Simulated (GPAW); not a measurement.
# HfBrN (Pmmn): the Br K absorption edge, part 2 of 2

What does one-electron theory with a core hole give for the Br K edge of HfBrN (Pmmn)?

GPAW 26.7.0; X-ray absorption from dipole matrix elements to empty bands, plane-wave PAW LDA.

So far. Step 2 (Ground state of the crystal): The mesh shows a gap of 1.92 eV, so the hole is first treated in a charged cell, without the excited electron.

### Step 4. Spectrum with FCH, Br atom 3

The holes are 5.4 Å apart. In GPAW the data set carries the hole's charge, so charge=0 means a charged cell and charge=-1 a neutral one. The excited electron is left out and a uniform background balances the charge. After the field has converged, empty bands are computed with the density fixed and the dipole matrix elements are summed.

The absorber has 2 Hf at 2.73 Å (bent, 81°, site symmetry mm2).

xas.py reads:

```python
import numpy as np
from ase import Atoms
from ase.parallel import parprint, paropen
from gpaw import GPAW, PW, FermiDirac, Mixer, MixerDif, setup_paths
from gpaw.test import gen
setup_paths.insert(0, '.')
gen('Br', name='fch1s', xcname='LDA', corehole=(1, 0, 1), write_xml=True)
from gpaw.mpi import world
world.barrier()

atoms = Atoms('Hf4Br4N4',
    cell=[[-3.5609, 4.1165, 0],
     [-3.5609, -4.1165, 0],
     [3.5609, 0, 8.644]],
    scaled_positions=[[0.2, 0.2, 0.9],
     [0.7, 0.7, 0.9],
     [0.3, 0.8, 0.1],
     [0.8, 0.3, 0.1],
     [0.33035, 0.33035, 0.6607],
     [0.83035, 0.83035, 0.6607],
     [0.16965, 0.66965, 0.3393],
     [0.66965, 0.16965, 0.3393],
     [0.0205, 0.0205, 0.041],
     [0.5205, 0.5205, 0.041],
     [0.4795, 0.9795, 0.959],
     [0.9795, 0.4795, 0.959]],
    pbc=True)
atoms.calc = calc = GPAW(legacy_gpaw=True, mode=PW(500, force_complex_dtype=True), xc='LDA', setups={4: 'fch1s'},
    kpts={'size': (3, 3, 3), 'gamma': True}, occupations=FermiDirac(0.02),
    charge=0, mixer=Mixer(0.1, 5, 50), maxiter=150,
    convergence={'density': 0.0001, 'eigenstates': 1e-6}, txt='scf.txt')
energy = atoms.get_potential_energy() + calc.get_reference_energy()
ef = calc.get_fermi_level()
out = dict(energy=energy, fermi=ef, forces=atoms.get_forces().tolist())
parprint(f'all-electron energy {energy:.4f} eV, Fermi level {ef:.4f} eV')
ev = np.array([[calc.get_eigenvalues(k, s) for k in range(len(calc.get_ibz_k_points()))] for s in range(calc.get_number_of_spins())])
out['homo'], out['lumo'], out['counts'] = ev[ev < ef].max(), ev[ev > ef].min(), sorted(set((ev < ef).sum((0, 2)).tolist()))
out['filled'] = (ev[:, 0] < ef).sum(1).tolist()

from ase.units import Ha
from gpaw.xas import dipole_matrix_elements
nb = int(calc.get_number_of_electrons() / 2) + 173
top, nb = nb, nb + 8 + nb // 12
nscf = calc.fixed_density(kpts={'size': (3, 3, 3), 'gamma': True}, nbands=nb,
    convergence={'bands': top, 'eigenstates': 1e-5}, maxiter=60, txt='nscf.txt')
cell = atoms.cell.array
ops = [cell.T @ U.T @ np.linalg.inv(cell.T) for U in nscf.wfs.kd.symmetry.op_scc]
filled = [48]  # bands filled in the ground state, by spin
E = np.arange(-6, 34, 0.1)
fwhm = np.interp(E, [4, 25], [2.52, 3.5])
Y, X, zero, highest = 0, 0, 1e9, 1e9
for spin in range(nscf.get_number_of_spins()):
    wfs = nscf.wfs
    A = dipole_matrix_elements(wfs.setups[4])
    eps = np.zeros((wfs.kd.nibzkpts, nb))
    d = np.zeros((3, A.shape[1], wfs.kd.nibzkpts, nb), complex)
    for kpt in wfs.kpt_u:
        if kpt.s == spin and 4 in kpt.P_ani:
            eps[kpt.k] = kpt.eps_n * Ha
            d[:, :, kpt.k] = (kpt.weight * wfs.nspins / 2) ** 0.5 * np.inner(A, kpt.P_ani[4])
    world.sum(eps)
    world.sum(d)
    T = np.einsum('amkn,bmkn->abkn', d, d.conj()).real
    T = sum(np.einsum('ai,ijkn,bj->abkn', R, T, R) for R in ops) / len(ops)
    empty = np.ones_like(eps, bool) & (np.arange(nb) >= filled[spin])
    zero, highest = min(zero, eps[empty].min()), min(highest, eps[:, top - 1].min())
    lines = [(eps, T, empty)] if spin == 0 else lines + [(eps, T, empty)]
for eps, T, empty in lines:
    f = np.einsum('aakn->akn', T).reshape(3, -1)
    x = eps.ravel() - zero
    w = np.interp(x, E, fwhm) / 2.35482
    g = np.exp(-0.5 * ((E[:, None] - x) / w) ** 2) / (w * (2 * np.pi) ** 0.5)
    Y = Y + (f * empty.ravel()) @ g.T
    X = X + (f * ~empty.ravel()) @ g.T
out.update(E=E.round(2).tolist(), xas=Y.tolist(), xes=X.tolist(), zero=zero, valid=highest - zero, nk=len(eps), nb=nb)
for i in range(0, len(E), 10):
    parprint(f'{E[i]:7.2f}', *(f'{v:10.3e}' for v in Y[:, i]))
import json
with paropen('out.json', 'w') as f:
    json.dump(out, f)
```

On the command line:

```console
> OMP_NUM_THREADS=1 mpirun -n 2 gpaw python xas.py
```

Numbers of over 12 decimals in the logs are rounded to 6 here.

What it wrote:

```text
Input parameters:
  convergence: {density: 0.0001,
                eigenstates: 1e-06}
  kpts: {gamma: True,
         size: (3, 3, 3)}
  maxiter: 150
  mixer: {backend: pulay,
          beta: 0.1,
          method: separate,
          nmaxold: 5,
          weight: 50}
  mode: {ecut: 500.0,
         force_complex_dtype: True,
         name: pw}
  occupations: {fixmagmom: False,
                name: fermi-dirac,
                width: 0.02}
  setups: {4: fch1s}

Initialize ...

[... PAW data sets ...]

Reference energy: -1914199.616522  # eV

Spin-paired calculation

[... convergence settings ...]
Symmetries present (total): 4
  [... symmetry matrices ...]

27 k-points: 3 x 3 x 3 Monkhorst-Pack grid
8 k-points in the irreducible part of the Brillouin zone
       k-points in crystal coordinates                weights
   0:     0.00000000    0.00000000    0.00000000          1/27
   1:     0.00000000    0.00000000    0.33333333          2/27
   2:     0.33333333   -0.33333333    0.00000000          2/27
   3:     0.33333333   -0.33333333    0.33333333          4/27
   4:     0.33333333    0.00000000    0.00000000          8/27
   5:     0.33333333    0.00000000    0.33333333          4/27
   6:     0.33333333    0.33333333   -0.33333333          2/27
   7:     0.33333333    0.33333333    0.33333333          4/27

Wave functions: Plane wave expansion
  Cutoff energy: 500.000 eV
  Number of coefficients (min, max): 6396, 6450
  Pulay-stress correction: 0.000000 eV/Ang^3 (de/decut=0.000000)
  Using FFTW library
  Wavefunction extrapolation:
    Improved wavefunction reuse through dual PAW basis

Occupation numbers: Fermi-Dirac:
  width: 0.0200  # eV

Eigensolver
   Davidson(niter=2)

Densities:
  Coarse grid: 49*49*49 grid
  Fine grid: 98*98*98 grid
  Total Charge: 1.000000

Density mixing:
  Method: separate
  Backend: pulay
  Linear mixing parameter: 0.1
  old densities: 5
  Width of damping distribution: 1.1
  Damping of long wavelength oscillations: 50

[... Hamiltonian set-up ...]
Number of atoms: 12
Number of atomic orbitals: 84
Number of bands in calculation: 62
Number of valence electrons: 96
Bands to converge: occupied

... initialized

Initializing position-dependent things.

Density initialized from atomic densities
Creating initial wave functions:
  62 bands from LCAO basis set

              N

            NHf       Hf

        Br       Br

              Br

          HfBr

        N        N
       Hf

Atomic positions and initial magnetic moments

Positions:
   0 Hf     1.780450    0.000000    7.779600    ( 0.0000,  0.0000,  0.0000)
   1 Hf    -1.780450   -0.000000    7.779600    ( 0.0000,  0.0000,  0.0000)
   2 Hf    -3.560900   -2.058250    0.864400    ( 0.0000,  0.0000,  0.0000)
   3 Hf    -3.560900    2.058250    0.864400    ( 0.0000,  0.0000,  0.0000)
   4 Br    -0.000000   -0.000000    5.711091    ( 0.0000,  0.0000,  0.0000)
   5 Br    -3.560900    0.000000    5.711091    ( 0.0000,  0.0000,  0.0000)
   6 Br    -1.780450   -2.058250    2.932909    ( 0.0000,  0.0000,  0.0000)
   7 Br    -1.780450    2.058250    2.932909    ( 0.0000,  0.0000,  0.0000)
   8 N      0.000000    0.000000    0.354404    ( 0.0000,  0.0000,  0.0000)
   9 N     -3.560900    0.000000    0.354404    ( 0.0000,  0.0000,  0.0000)
  10 N     -1.780450   -2.058250    8.289596    ( 0.0000,  0.0000,  0.0000)
  11 N     -1.780450    2.058250    8.289596    ( 0.0000,  0.0000,  0.0000)

Unit cell:
           periodic     x           y           z      points  spacing
  1. axis:    yes   -3.560900    4.116500    0.000000    49     0.1049
  2. axis:    yes   -3.560900   -4.116500    0.000000    49     0.1049
  3. axis:    yes    3.560900    0.000000    8.644000    49     0.1764

  Lengths:   5.442939   5.442939   9.348730
  Angles:  104.429684 104.429684  98.278359

Effective grid spacing dv^(1/3) = 0.1291

iter:   1  -124.449240
iter:   2  -117.663918   -0.50  -0.92
iter:   3  -111.935305   +0.22  -1.03
iter:   4  -112.271067   -1.37  -1.42
iter:   5  -112.339023   -1.69  -1.41
iter:   6  -112.449624   -0.47  -1.57
iter:   7  -111.890525   -1.93  -1.74
iter:   8  -111.881239   -2.95  -2.14
iter:   9  -111.850642c  -2.50  -2.31
iter:  10  -111.848659c  -2.45  -2.67
iter:  11  -111.848765c  -3.84  -2.98
iter:  12  -111.848213c  -3.90  -3.10
iter:  13  -111.848351c  -4.09  -3.41
iter:  14  -111.848222c  -5.28  -3.42
iter:  15  -111.848215c  -6.14c -3.62
iter:  16  -111.848207c  -6.76c -3.76
iter:  17  -111.848201c  -6.44c -3.97
iter:  18  -111.848202c  -6.34c -4.53c

Converged after 18 iterations.

Dipole moment: (0.586323, -0.000000, 0.100267) |e|*Ang

Energy contributions relative to reference atoms: (reference = -1914199.616522)

Kinetic:        +35.705070
Potential:      -63.745559
External:        +0.000000
XC:             -82.126800
Entropy (-ST):   -0.000000
Local:           -1.680913
SIC:             +0.000000
--------------------------
Free energy:   -111.848202
Extrapolated:  -111.848202

Showing only first 2 kpts
 Kpt  Band  Eigenvalues  Occupancy
  0    46      3.75187    2.00000
  0    47      4.42344    2.00000
  0    48      6.32171    0.00000
  0    49      6.75237    0.00000

  1    46      3.69719    2.00000
  1    47      4.41768    2.00000
  1    48      6.32189    0.00000
[...]
Fermi level: 5.46814

Gap: 1.898 eV
Transition (v -> c):
  (s=0, k=0, n=47, [0.00, 0.00, 0.00]) -> (s=0, k=0, n=48, [0.00, 0.00, 0.00])
No difference between direct/indirect transitions

Forces in eV/Ang:
  0 Hf    1.57190    0.00000    2.19265
  1 Hf   -1.57190    0.00000    2.19265
  2 Hf    0.00000    0.01970    0.05167
  3 Hf   -0.00000   -0.01970    0.05167
  4 Br    0.00000    0.00000   -1.45401
  5 Br    0.00000    0.00000    0.08536
  6 Br    0.00000    0.00000   -0.36257
  7 Br    0.00000    0.00000   -0.36257
  8 N     0.00000    0.00000   -1.17043
  9 N     0.00000    0.00000   -1.36613
 10 N    -0.00000    0.00000    0.07198
 11 N     0.00000    0.00000    0.07198
Scalar-relativistic atomic LDA calculation for Br (Bromine, Z=35)
Core hole in 1s state (1s occupation: 1.0)
600 radial gridpoints.
|------------------------------------------------|
|------------------------------------------------|
[... the atom generator's iteration count ...]

Energy contributions:
-------------------------
Kinetic:    +2142.845069
XC:           -78.741202
Potential:  -4170.324093
-------------------------
Total:      -2106.220226

state      eigenvalue         ekin         rmax
-----------------------------------------------
1s^1.0 :  -504.170781   631.991389        0.028
2s^2.0 :   -67.574086   127.413459        0.157
2p^6.0 :   -60.843510   125.515303        0.124
3s^2.0 :    -9.910673    31.007859        0.473
3p^6.0 :    -7.587449    28.723880        0.464
3d^10.0:    -3.468290    23.941289        0.409
4s^2.0 :    -1.234373     5.187207        1.337
4p^5.0 :    -0.725380     3.757730        1.514
-----------------------------------------------
(units: Bohr and Hartree)

Generating PAW setup
Kinetic energy of the core from tauc = 2139.106662
Cutoffs:
rc(s)=2.100
rc(p)=2.100
rc(d)=2.100
rc(vbar)=1.890
rc(comp)=2.100
rc(nct)=2.100

Kinetic energy of the core states: 2113.682007
Charge: 1.0
Core electrons: 27.0
Valence electrons: 7.0
Pseudo-core charge: 0.189290
Shape function alpha=2.268
Pseudo-electron charge 7.686108
state    eigenvalue         norm
--------------------------------
4s(2) :    -1.234373     1.291463
*s    :    -0.234373
4p(5) :    -0.725380     0.982779
*p    :     0.274620
*d    :     0.000000
--------------------------------

Diagonalizing with gridspacing h=0.050

state   all-electron     PAW
-------------------------------
4s:      -1.234373    -1.234982
4p:      -0.725380    -0.725911
*d:                   -0.138078
*f:                   -0.016818
-------------------------------
<dir> UserWarning: Initial realspace grid (30,30,49) inconsistent with symmetries.
  warnings.warn(
<dir> UserWarning: Using symmetrized grid: (49,49,49).

  warnings.warn('Using symmetrized grid: ({},{},{}).\n'.format(*N_c))
<dir> UserWarning: Initial realspace grid (30,30,49) inconsistent with symmetries.
  warnings.warn(
<dir> UserWarning: Using symmetrized grid: (49,49,49).

  warnings.warn('Using symmetrized grid: ({},{},{}).\n'.format(*N_c))
all-electron energy -1914311.4647 eV, Fermi level 5.4681 eV
[...]
31.00  5.752e-08  6.257e-08  7.035e-08
  32.00  6.173e-08  6.671e-08  6.557e-08
  33.00  7.178e-08  6.788e-08  6.521e-08
```

It took 6 min on 2 MPI ranks of Arm Neoverse V2, shared host; peak memory 0.68 GiB; 12 min of CPU time.

The Br K spectrum, Br atom 3, full core hole (charged cell) (energy from the lowest empty level; intensity scaled to a mean of 1 over the first 20 eV; polarised curves are means over the symmetry-equivalent atoms):

| E (eV) | isotropic | ε ∥ x | ε ∥ y | ε ∥ z |
| --- | --- | --- | --- | --- |
| -2.0 | 0.02 | 0.03 | 0.01 | 0.01 |
| -1.0 | 0.12 | 0.19 | 0.11 | 0.07 |
| 0.0 | 0.45 | 0.66 | 0.41 | 0.28 |
| 1.0 | 0.84 | 1.08 | 0.77 | 0.65 |
| 2.0 | 0.97 | 1.05 | 0.80 | 1.06 |
| 3.0 | 0.96 | 0.91 | 0.60 | 1.36 |
| 4.0 | 1.02 | 0.94 | 0.62 | 1.50 |
| 5.0 | 1.16 | 1.12 | 0.84 | 1.51 |
| 6.0 | 1.33 | 1.37 | 1.04 | 1.59 |
| 7.0 | 1.55 | 1.73 | 1.18 | 1.75 |
| 8.0 | 1.58 | 1.89 | 1.22 | 1.62 |
| 9.0 | 1.23 | 1.48 | 1.06 | 1.15 |
| 10.0 | 0.81 | 0.89 | 0.80 | 0.75 |
| 11.0 | 0.62 | 0.59 | 0.65 | 0.62 |
| 12.0 | 0.63 | 0.58 | 0.68 | 0.63 |
| 13.0 | 0.74 | 0.69 | 0.85 | 0.67 |
| 14.0 | 0.83 | 0.77 | 1.03 | 0.68 |
| 15.0 | 0.86 | 0.76 | 1.13 | 0.68 |
| 16.0 | 0.87 | 0.71 | 1.19 | 0.70 |
| 17.0 | 0.92 | 0.73 | 1.26 | 0.75 |
| 18.0 | 1.01 | 0.88 | 1.31 | 0.85 |
| 19.0 | 1.17 | 1.13 | 1.34 | 1.05 |
| 20.0 | 1.31 | 1.33 | 1.34 | 1.25 |
| 21.0 | 1.30 | 1.35 | 1.24 | 1.30 |
| 22.0 | 1.13 | 1.17 | 1.04 | 1.17 |
| 23.0 | 0.97 | 0.97 | 0.88 | 1.05 |
| 24.0 | 0.99 | 0.94 | 0.91 | 1.10 |
| 25.0 | 1.19 | 1.16 | 1.13 | 1.28 |
| 26.0 | 1.41 | 1.45 | 1.35 | 1.43 |
| 27.0 | 1.46 | 1.56 | 1.36 | 1.46 |
| 28.0 | 1.32 | 1.42 | 1.15 | 1.38 |
| 29.0 | 1.11 | 1.15 | 0.93 | 1.26 |
| 30.0 | 0.97 | 0.92 | 0.86 | 1.13 |
| 31.0 | 0.92 | 0.83 | 0.90 | 1.01 |
| 32.0 | 0.93 | 0.89 | 0.96 | 0.95 |

Main maxima below 30 eV (height): 7.6 eV (1.61), 20.4 eV (1.33) and 26.8 eV (1.47). A K edge sees empty p states on the absorber.

The energy difference (zero at 13491 eV) isn't read as a photon energy: for so heavy an absorber the terms left out (the hole's spin, the functional's error) amount to tens of eV or more.

### Step 5. What came out

```yaml
absorber_and_edge: Br K, atom 3 of the ground-state input (counted from 1)
surroundings: 2 Hf at 2.73 Å (bent, 81°, site symmetry mm2)
highest_intensity_below_24_ev: 7.6 eV above the zero, height 1.61
```

**Reading.** The Br K edge of atom 3, with 2 Hf at 2.73 Å (bent, 81°, site symmetry mm2), has its highest intensity of the first 24 eV at 7.6 eV above the zero, 1.6 times the mean level of the first 20 eV (Gaussian full width 2.52 eV up to 4 eV, rising linearly to 3.5 eV at 25 eV). At the Br K edge of atom 3 polarisation matters most near 3.8 eV, where the curves differ by 0.9 on this scale. The script folds with a Gaussian, whereas the core hole's own line is a Lorentzian, so the onset is too steep and the first peak too high. The holes are only 5.4 Å apart, so the shape is probably not converged with cell size; no larger cell was run here. The mesh is coarse (0.41 Å⁻¹ between points), so small maxima may be mesh ripples. Lifetime broadening is put in by hand, and intensities beyond about 20 eV depend on it and on the partial waves. The structure is a published determination, not relaxed.

[Banner, clock and machine lines of the logs are left out without a mark of their own.]

[Logs are printed without paths, hosts, clocks, repeated set-up lines and the standing remarks that a program may print on its own settings, such as how far it seeks lower states.]

[Hosts, paths, dates, database ids (printed as entryN), source tags and the programs' standing remarks are cut or masked in the printed files.]

[Lists of maxima count a maximum above −3 eV only where it reaches 4 % of the highest in the window and stands out from its surroundings by 2 % of it (1.5 % where it reaches 55 %); shoulders and weaker maxima are passed over, and of the rest the first, up to two pre-edge ones and the few strongest are named.]
